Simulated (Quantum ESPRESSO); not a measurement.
# Core-hole calculation of the O K edge in Sr2YTaO6 (I4/m)

Wanted: the O K-edge spectrum of Sr2YTaO6 (I4/m), site by site, with its photon-energy scale.

Main program and level: Quantum ESPRESSO 7.5; X-ray absorption near-edge structure, plane-wave PAW PBEsol, one-electron final states by a Lanczos continued fraction, without spin-orbit coupling.

### Step 1. Set-up

Symmetry: I4/m, No. 87, tetragonal system. Conventional cell: a = 5.789 Å, b = 5.789 Å, c = 8.397 Å, α = 90.00°, β = 90.00°, γ = 90.00°. Nearest to Ta lie 6 O at 1.99 Å. Nearest to Y lie 6 O at 2.21 to 2.23 Å. Sr has 12 O at 2.61 to 3.30 Å nearest. Nearest to O lie 1 Ta at 1.99 Å and 1 Y at 2.23 Å and 4 Sr at 2.61 to 3.30 Å. Nearest to O lie 1 Ta at 1.99 Å and 1 Y at 2.21 Å and 4 Sr at 2.90 Å. Farther neighbours and most contacts between anions are not listed.

### Step 2. The field without a hole

The ground state comes first: it tells whether the system has a gap, which decides how the excited electron is treated.

scf.in

```
&control
   calculation='scf', prefix='x', pseudo_dir='../pp', outdir='tmp', tprnfor=.true.
/
&system
   ibrav=0, nat=10, ntyp=6, nbnd=49
   ecutwfc=50, ecutrho=360
   occupations='smearing', smearing='mv', degauss=0.015
/
&electrons
   conv_thr=1.0e-07, electron_maxstep=120
   mixing_beta=0.5
/
ATOMIC_SPECIES
Ta 1.0 Ta.pbesol-spn-kjpaw.UPF
Y 1.0 Y.pbesol-spn-kjpaw.UPF
Sr 1.0 Sr.pbesol-spn-kjpaw.UPF
O3 1.0 O.pbesol-n-kjpaw.UPF
O 1.0 O.pbesol-n-kjpaw.UPF
O4 1.0 O.pbesol-n-kjpaw.UPF
CELL_PARAMETERS angstrom
  -2.89469518 2.89469518 4.19860571
  2.89469518 -2.89469518 4.19860571
  2.89469518 2.89469518 -4.19860571
ATOMIC_POSITIONS crystal
Ta   0.50000000 0.50000000 0.00000000
Y    0.00000000 0.00000000 0.00000000
Sr   0.25000000 0.75000000 0.50000000
Sr   0.75000000 0.25000000 0.50000000
O3   0.67340314 0.79619642 0.46959956
O    0.32659686 0.20380358 0.53040044
O    0.79619642 0.32659686 0.12279328
O    0.20380358 0.67340314 0.87720672
O4   0.26322924 0.26322924 0.00000000
O    0.73677076 0.73677076 0.00000000
K_POINTS automatic
7 7 7 0 0 0
```

Ta.pbesol-spn-kjpaw.ld1.in

```
&input
   title='Ta', zed=73., rel=1, iswitch=3, dft='PBESOL',
   config='[Xe] 4f14 6s2 6p0 5d3'
/
&inputp
   file_pseudopw='Ta.pbesol-spn-kjpaw.UPF', author='',
   lpaw=.true.,
   pseudotype=3,
   lloc=-1,
   rcloc=2.3,
   which_augfun='PSQ',
   rmatch_augfun_nc=.true.,
   nlcc=.true.,
   new_core_ps=.true.,
   rcore=1.2,
   tm=.true.,
   lgipaw_reconstruction=.true., use_paw_as_gipaw=.true.
/
6
5S  1  0  2.00  0.00  1.00  1.50  0.0
6S  2  0  2.00  0.00  1.00  1.50  0.0
5P  2  1  6.00  0.00  1.10  1.40  0.0
6P  3  1  0.00 -2.40  1.10  1.40  0.0
5D  3  2  3.00  0.00  1.50  1.80  0.0
5D  3  2  0.00  0.05  1.50  1.80  0.0
```

Y.pbesol-spn-kjpaw.ld1.in

```
&input
   title='Y', zed=39., rel=1, iswitch=3, dft='PBESOL',
   config='[Kr] 5s2 5p0 4d1'
/
&inputp
   file_pseudopw='Y.pbesol-spn-kjpaw.UPF', author='',
   lpaw=.true.,
   pseudotype=3,
   lloc=-1,
   rcloc=1.6,
   which_augfun='PSQ',
   rmatch_augfun_nc=.true.,
   nlcc=.true.,
   new_core_ps=.true.,
   rcore=1.2,
   tm=.true.,
   lgipaw_reconstruction=.true., use_paw_as_gipaw=.true.
/
6
4S  1  0  2.00  0.00  1.20  1.40  0.0
5S  2  0  2.00  0.00  1.20  1.40  0.0
4P  2  1  6.00  0.00  1.30  1.60  0.0
5P  3  1  0.00  0.00  1.30  1.60  0.0
4D  3  2  1.00  0.00  1.20  1.80  0.0
4D  3  2  0.00  0.50  1.20  1.80  0.0
```

Sr.pbesol-spn-kjpaw.ld1.in

```
&input
   title='Sr', zed=38., rel=1, iswitch=3, dft='PBESOL',
   config='[Kr] 5s2 5p0 4d-1'
/
&inputp
   file_pseudopw='Sr.pbesol-spn-kjpaw.UPF', author='',
   lpaw=.true.,
   pseudotype=3,
   lloc=-1,
   rcloc=1.9,
   which_augfun='PSQ',
   rmatch_augfun_nc=.true.,
   nlcc=.true.,
   new_core_ps=.true.,
   rcore=1.2,
   tm=.true.,
   lgipaw_reconstruction=.true., use_paw_as_gipaw=.true.
/
6
4S  1  0  2.00  0.00  1.30  1.50  0.0
5S  2  0  2.00  0.00  1.30  1.50  0.0
4P  2  1  6.00  0.00  1.40  1.60  0.0
5P  3  1  0.00  0.00  1.40  1.60  0.0
4D  3  2  0.00  0.05  1.20  1.70  0.0
4D  3  2  0.00  1.00  1.20  1.70  0.0
```

O.pbesol-n-kjpaw.ld1.in

```
&input
   title='O', zed=8., rel=1, iswitch=3, dft='PBESOL',
   config='[He] 2s2 2p4'
/
&inputp
   file_pseudopw='O.pbesol-n-kjpaw.UPF', author='',
   lpaw=.true.,
   pseudotype=3,
   lloc=-1,
   rcloc=1.1,
   which_augfun='PSQ',
   rmatch_augfun_nc=.true.,
   nlcc=.true.,
   new_core_ps=.true.,
   rcore=0.7,
   tm=.true.,
   lgipaw_reconstruction=.true., use_paw_as_gipaw=.true.
/
4
2S  1  0  2.00  0.00  1.00  1.30  0.0
2S  1  0  0.00  1.00  1.00  1.30  0.0
2P  2  1  4.00  0.00  0.90  1.35  0.0
2P  2  1  0.00  0.05  0.90  1.35  0.0
```

On the command line:

```console
$ OMP_NUM_THREADS=1 mpirun --oversubscribe --bind-to none -np 4 pw.x -nk 4 -in scf.in > scf.out
```

Log:

```text
     [... banner and references ...]
G-vector sticks info
     --------------------

     Using Slab Decomposition

     bravais-lattice index     =            0
     lattice parameter (alat)  =      11.0814  a.u.
     unit-cell volume          =     949.6583 (a.u.)^3
     number of atoms/cell      =           10
     number of atomic types    =            6
     number of electrons       =        80.00
     number of Kohn-Sham states=           49
     kinetic-energy cutoff     =      50.0000  Ry
     charge density cutoff     =     360.0000  Ry
     scf convergence threshold =      1.0E-07
     mixing beta               =       0.5000
     number of iterations used =            8  plain     mixing
     Exchange-correlation= SLA  PW   PSX  PSC
                           (   1   4  10   8   0   0   0)

     celldm(1)=  11.081405  celldm(2)=   0.000000  celldm(3)=   0.000000
     celldm(4)=   0.000000  celldm(5)=   0.000000  celldm(6)=   0.000000

     crystal axes: (cart. coord. in units of alat)
               a(1) = (  -0.493636   0.493636   0.715994 )
               a(2) = (   0.493636  -0.493636   0.715994 )
               a(3) = (   0.493636   0.493636  -0.715994 )

     reciprocal axes: (cart. coord. in units 2 pi/alat)
               b(1) = (  0.000000  1.012892  0.698330 )
               b(2) = (  1.012892  0.000000  0.698330 )
               b(3) = (  1.012892  1.012892  0.000000 )

     PseudoPot. #1 for Ta:     Pseudo is Projector augmented-wave + core cor, Zval = 13.0

     ../pp/Y.pbesol-spn-kjpaw.UPF
     Pseudo is Projector augmented-wave + core cor, Zval = 11.0
     Shape of augmentation charge: PSQ
     Using radial grid of 1223 points,  6 beta functions with:
                l(1) =   0
                l(2) =   0
                l(3) =   1
                l(4) =   1
                l(5) =   2
[...]
Q(r) pseudized with 0 coefficients

     PseudoPot. #3 for Sr:     Pseudo is Projector augmented-wave + core cor, Zval = 10.0

     ../pp/O.pbesol-n-kjpaw.UPF
     Pseudo is Projector augmented-wave + core cor, Zval =  6.0
     Shape of augmentation charge: PSQ
     Using radial grid of 1095 points,  4 beta functions with:
[...]
Q(r) pseudized with 0 coefficients

     ../pp/O.pbesol-n-kjpaw.UPF
     Pseudo is Projector augmented-wave + core cor, Zval =  6.0
     Shape of augmentation charge: PSQ
     Using radial grid of 1095 points,  4 beta functions with:
[...]
Q(r) pseudized with 0 coefficients

     ../pp/O.pbesol-n-kjpaw.UPF
     Pseudo is Projector augmented-wave + core cor, Zval =  6.0
     Shape of augmentation charge: PSQ
     Using radial grid of 1095 points,  4 beta functions with:
[...]
l(2) =   0
                l(3) =   1
                l(4) =   1
     Q(r) pseudized with 0 coefficients

     atomic species   valence    mass     pseudopotential
     Ta               13.00     1.00000     Ta( 1.00)
     Y                11.00     1.00000     Y ( 1.00)
     Sr               10.00     1.00000     Sr( 1.00)
     O3                6.00     1.00000     O ( 1.00)
     O                 6.00     1.00000     O ( 1.00)
     O4                6.00     1.00000     O ( 1.00)

     No symmetry found

   Cartesian axes

     site n.     atom                  positions (alat units)
         1        Ta     tau(   1) = (   0.0000000   0.0000000   0.7159936  )
         2        Y      tau(   2) = (   0.0000000   0.0000000   0.0000000  )
         3        Sr     tau(   3) = (   0.4936361   0.0000000   0.3579968  )
         4        Sr     tau(   4) = (   0.0000000   0.4936361   0.3579968  )
         5        O3     tau(   5) = (   0.2924265   0.1711961   0.7159936  )
         6        O      tau(   6) = (   0.2012096   0.3224400  -0.0000000  )
         7        O      tau(   7) = (  -0.1711961   0.2924265   0.7159936  )
[...]
Initial potential from superposition of free atoms

     starting charge      79.9813, renormalised to      80.0000
     Starting wfcs are   63 randomized atomic wfcs
     Checking if some PAW data can be deallocated...

     per-process dynamical memory:   289.1 Mb

     Self-consistent Calculation

     iteration #  1     ecut=    50.00 Ry     beta= 0.50
     Davidson diagonalization with overlap
     ethr =  1.00E-02,  avg # of iterations =  4.1

     total energy              =   -1755.94723732 Ry
     estimated scf accuracy    <       3.67813063 Ry

     iteration #  2     ecut=    50.00 Ry     beta= 0.50
     Davidson diagonalization with overlap
     ethr =  4.60E-03,  avg # of iterations =  5.6

     total energy              =   -1757.23332054 Ry
     estimated scf accuracy    <       2.39547316 Ry

     iteration #  3     ecut=    50.00 Ry     beta= 0.50
     Davidson diagonalization with overlap
     ethr =  2.99E-03,  avg # of iterations =  1.9

     total energy              =   -1757.54828385 Ry
     estimated scf accuracy    <       0.18540691 Ry

     iteration #  4     ecut=    50.00 Ry     beta= 0.50
     Davidson diagonalization with overlap
     c_bands:  2 eigenvalues not converged
     c_bands:  1 eigenvalues not converged
     ethr =  2.32E-04,  avg # of iterations = 11.6

     total energy              =   -1757.70714210 Ry
     estimated scf accuracy    <       0.03496457 Ry

     iteration #  5     ecut=    50.00 Ry     beta= 0.50
     Davidson diagonalization with overlap
     c_bands:  2 eigenvalues not converged
     c_bands:  1 eigenvalues not converged
     c_bands:  1 eigenvalues not converged
[...]
ethr =  4.37E-05,  avg # of iterations = 11.9

     total energy              =   -1757.71580495 Ry
     estimated scf accuracy    <       0.01096818 Ry

[...]
c_bands:  1 eigenvalues not converged
     c_bands:  1 eigenvalues not converged
     c_bands:  1 eigenvalues not converged
[...]
total energy              =   -1757.71829897 Ry
[...]
iteration # 13     ecut=    50.00 Ry     beta= 0.50
     Davidson diagonalization with overlap
     ethr =  8.95E-10,  avg # of iterations =  4.9

     total energy              =   -1757.71829960 Ry
     estimated scf accuracy    <       0.00000022 Ry

     iteration # 14     ecut=    50.00 Ry     beta= 0.50
     Davidson diagonalization with overlap
     ethr =  2.76E-10,  avg # of iterations =  1.6

     total energy              =   -1757.71829957 Ry
     estimated scf accuracy    <       0.00000014 Ry

     iteration # 15     ecut=    50.00 Ry     beta= 0.50
     Davidson diagonalization with overlap
     ethr =  1.74E-10,  avg # of iterations =  2.0

     End of self-consistent calculation

     Number of k-points >= 100: set verbosity='high' to print the bands.

     the Fermi energy is    11.2213 ev

!    total energy              =   -1757.71829956 Ry
     total all-electron energy =    -51579.620028 Ry
     estimated scf accuracy    <       0.00000003 Ry
     smearing contrib. (-TS)   =      -0.00000000 Ry
     internal energy E=F+TS    =   -1757.71829956 Ry

     The total energy is F=E-TS. E is the sum of the following terms:
     one-electron contribution =    -112.94429038 Ry
     hartree contribution      =     105.42947208 Ry
     xc contribution           =    -139.42834794 Ry
     ewald contribution        =    -401.98323959 Ry
     one-center paw contrib.   =   -1208.79189372 Ry

     convergence has been achieved in  15 iterations

     Forces acting on atoms (cartesian axes, Ry/au):

     atom    1 type  1   force =    -0.00000065   -0.00000173    0.00000010
     atom    2 type  2   force =    -0.00000107    0.00000128   -0.00000013
     atom    3 type  3   force =     0.00000038    0.00000027    0.00000064
     atom    4 type  3   force =     0.00000034    0.00000059   -0.00000037
     atom    5 type  4   force =    -0.00059161   -0.00273522    0.00000003
     atom    6 type  5   force =     0.00059202    0.00273572   -0.00000010
     atom    7 type  5   force =     0.00273491   -0.00059320    0.00000017
     atom    8 type  5   force =    -0.00273408    0.00059166   -0.00000023
     atom    9 type  6   force =     0.00000008    0.00000033    0.00262144
     atom   10 type  5   force =    -0.00000031    0.00000030   -0.00262155

     Total force =     0.006713     Total SCF correction =     0.000195

     XML data file, charge density, pseudopotentials, collected wavefunctions

=------------------------------------------------------------------------------=
   JOB DONE.
=------------------------------------------------------------------------------=
```

Elapsed: 4.1 min, on 4 MPI ranks of Intel Xeon 6975P-C (Granite Rapids), shared host; peak memory 0.41 GiB.

Absorbing atoms carry a label of their own (element plus a letter or digit), as the spectrum program needs them as separate species.

The mesh shows a gap of 3.89 eV, so the hole is first treated in a charged cell, without the excited electron.

### Step 3. Spectrum without a core hole, O atom 5

This cheap baseline ignores the attraction of the hole: it shows the absorber's empty states as they are in the ground state.

The absorber has 1 Ta at 1.99 Å and 1 Y at 2.23 Å (bent, 152°, site symmetry m).

xspectra.in

```
&input_xspectra
   calculation='xanes_dipole', edge='K'
   prefix='x', outdir='tmp', xiabs=4, xe0=10.7518
   xonly_plot=.false., x_save_file='xanes.sav'
   xniter=3000, xcheck_conv=20, xerror=0.005
   xcoordcrys=.false., xepsilon(1)=1, xepsilon(2)=0, xepsilon(3)=0
/
&plot
   xnepoint=413, xemin=-10, xemax=45, terminator=.true., cut_occ_states=.true.
   xgamma=0.4
/
&pseudos
   filecore='../O.wfc'
/
&cut_occ
   cut_desmooth=0.1, cut_stepl=0.05, cut_stepu=0.05, cut_ierror=1e-5
/
6 6 6 0 0 0
```

On the command line:

```console
$ OMP_NUM_THREADS=1 mpirun --oversubscribe --bind-to none -np 4 xspectra.x -nk 4 -in xspectra.in > xspectra.out
```

Log:

```text
     [... banner and references ...]
Reading input_file

     calculation: xanes_dipole

     xepsilon  [cartesian coordinates]:   1.000000   0.000000   0.000000

     xonly_plot: FALSE
        => complete calculation: Lanczos + spectrum plot

     filecore (core-wavefunction file): ../O.wfc

     main plot parameters:
        cut_occ_states: TRUE
        gamma_mode:  constant
        -> using xgamma [eV]:  0.40
        xemin [eV]: -10.00
        xemax [eV]:  45.00
        xnepoint:  413
        xe0 [eV]:  10.751800 (energy zero read in input file)

[...]
Results of STEP 1 successfully written in x_save_file
     x_save_file name:
     ->  xanes.sav
     x_save_file version:  2

     ... End STEP 1 ...

     ... Begin STEP 2 ...

     The spectrum is calculated using the following parameters:
        xe0 [eV]:   10.7518
        the occupied states are elimintate from the spectrum
        xemin [eV]: -10.00
        xemax [eV]:  45.00
        xnepoint:  413
        constant broadening parameter [eV]:    0.400
        Core level energy [eV]:  -543.1
         (from electron binding energy of neutral atoms in X-ray data booklet)

     Cross-section successfully written in xanes.dat

     ... End STEP 2 ...

                                END JOB XSpectra
```

Wall time 4.9 min (4 MPI ranks); peak memory 0.2 GiB.

The O K spectrum, O atom 5, no core hole (energy from the lowest empty level; intensity scaled to a mean of 1 over the first 20 eV; the points at xe0, where the cut of filled states can leave a spike, are interpolated; polarised curves are means over the symmetry-equivalent atoms):

| E (eV) | isotropic | ε ⊥ c | ε ∥ c |
| --- | --- | --- | --- |
| -2.0 | 0.06 | 0.05 | 0.08 |
| -1.0 | 0.10 | 0.08 | 0.13 |
| 0.0 | 0.27 | 0.19 | 0.43 |
| 1.0 | 1.03 | 0.82 | 1.47 |
| 2.0 | 0.92 | 0.81 | 1.14 |
| 3.0 | 1.35 | 0.91 | 2.23 |
| 4.0 | 1.18 | 0.94 | 1.65 |
| 5.0 | 1.38 | 1.34 | 1.44 |
| 6.0 | 1.47 | 1.51 | 1.40 |
| 7.0 | 1.29 | 1.36 | 1.14 |
| 8.0 | 1.24 | 1.45 | 0.83 |
| 9.0 | 1.33 | 1.54 | 0.91 |
| 10.0 | 1.13 | 1.24 | 0.93 |
| 11.0 | 1.72 | 2.03 | 1.09 |
| 12.0 | 1.14 | 1.38 | 0.67 |
| 13.0 | 0.85 | 1.02 | 0.52 |
| 14.0 | 0.75 | 0.78 | 0.69 |
| 15.0 | 0.70 | 0.54 | 1.01 |
| 16.0 | 0.61 | 0.44 | 0.94 |
| 17.0 | 0.62 | 0.57 | 0.72 |
| 18.0 | 0.48 | 0.42 | 0.59 |
| 19.0 | 0.44 | 0.39 | 0.55 |
| 20.0 | 0.47 | 0.42 | 0.58 |
| 21.0 | 0.50 | 0.45 | 0.59 |
| 22.0 | 0.61 | 0.62 | 0.59 |
| 23.0 | 0.65 | 0.66 | 0.63 |
| 24.0 | 0.75 | 0.68 | 0.90 |
| 25.0 | 0.81 | 0.77 | 0.91 |
| 26.0 | 0.96 | 0.91 | 1.06 |
| 27.0 | 0.99 | 0.96 | 1.04 |
| 28.0 | 0.77 | 0.80 | 0.71 |
| 29.0 | 0.60 | 0.58 | 0.63 |
| 30.0 | 0.53 | 0.49 | 0.61 |
| 31.0 | 0.59 | 0.57 | 0.63 |
| 32.0 | 0.63 | 0.66 | 0.57 |

Main maxima below 24 eV (height): 1.3 eV (1.18), 2.7 eV (1.39), 5.7 eV (1.50), 8.7 eV (1.44) and 11.0 eV (1.72). A K edge sees empty p states; the first features are O p mixed into the empty d states of the Ta and Y neighbours, and the broad ones above probably into the cations' higher empty bands.

### Step 4. Another broadening

The final state's lifetime shortens with energy, so measured features broaden above the edge; the saved Lanczos coefficients are redrawn with a width that grows.

xspectra_plot.in

```
&input_xspectra
   calculation='xanes_dipole', edge='K'
   prefix='x', outdir='tmp', xiabs=4, xe0=10.7518
   xonly_plot=.true., x_save_file='xanes.sav'
   xniter=3000, xcheck_conv=20, xerror=0.005
   xcoordcrys=.false., xepsilon(1)=1, xepsilon(2)=0, xepsilon(3)=0
/
&plot
   xnepoint=413, xemin=-10, xemax=45, terminator=.true., cut_occ_states=.true.
   gamma_mode='variable', gamma_energy(1)=4, gamma_energy(2)=25, gamma_value(1)=0.3, gamma_value(2)=2.5
/
&pseudos
   filecore='../O.wfc'
/
&cut_occ
   cut_desmooth=0.1, cut_stepl=0.05, cut_stepu=0.05, cut_ierror=1e-5
/
6 6 6 0 0 0
```

On the command line:

```console
$ OMP_NUM_THREADS=1 xspectra.x -in xspectra_plot.in > xspectra_plot.out
```

Log:

```text
     [... banner and references ...]
Reading input_file
     -------------------------------------------------------------------------

     calculation: xanes_dipole

     xonly_plot: TRUE
        => only the spectrum plot

     main plot parameters:
        cut_occ_states: TRUE
        gamma_mode:  variable
        -> first, constant up to point ( 4.00, 0.30) [eV]
        -> then, linear up to point (25.00, 2.50) [eV]
        -> finally, constant up to xemax
        xemin [eV]: -10.00
        xemax [eV]:  45.00
        xnepoint:  413
[...]
xemin [eV]: -10.00
        xemax [eV]:  45.00
        xnepoint:  413
        energy-dependent broadening parameter:
         -> first, constant up to point ( 4.00, 0.30) [eV]
         -> then, linear up to point (25.00, 2.50) [eV]
         -> finally, constant up to xemax
        Core level energy [eV]:  -543.1
         (from electron binding energy of neutral atoms in X-ray data booklet)

     Cross-section successfully written in xanes.dat

     -------------------------------------------------------------------------
                                END JOB XSpectra
     -------------------------------------------------------------------------
[key lines of the parts left out:]
Fermi level [eV]:   8.8066
```

The job ended after 8.7 s (1 MPI rank; peak memory 0.05 GiB).

With a Lorentzian half width 0.3 eV up to 4 eV, rising linearly to 2.5 eV at 25 eV (counted from xe0, 1.9 eV below the zero used here), the maxima are 1.3 eV (1.33), 2.7 eV (1.44), 5.7 eV (1.42), 8.5 eV (1.25) and 10.7 eV (1.27).

[end of part 1 of 4]

[Banner, clock and machine lines of the logs are left out without a mark of their own.]

[Logs are printed without paths, hosts, clocks, repeated set-up lines and the standing remarks that a program may print on its own settings, such as how far it seeks lower states.]

[Hosts, paths, dates, database ids (printed as entryN), source tags and the programs' standing remarks are cut or masked in the printed files.]

[Lists of maxima count a maximum above −3 eV only where it reaches 4 % of the highest in the window and stands out from its surroundings by 2 % of it (1.5 % where it reaches 55 %); shoulders and weaker maxima are passed over, and of the rest the first, up to two pre-edge ones and the few strongest are named.]
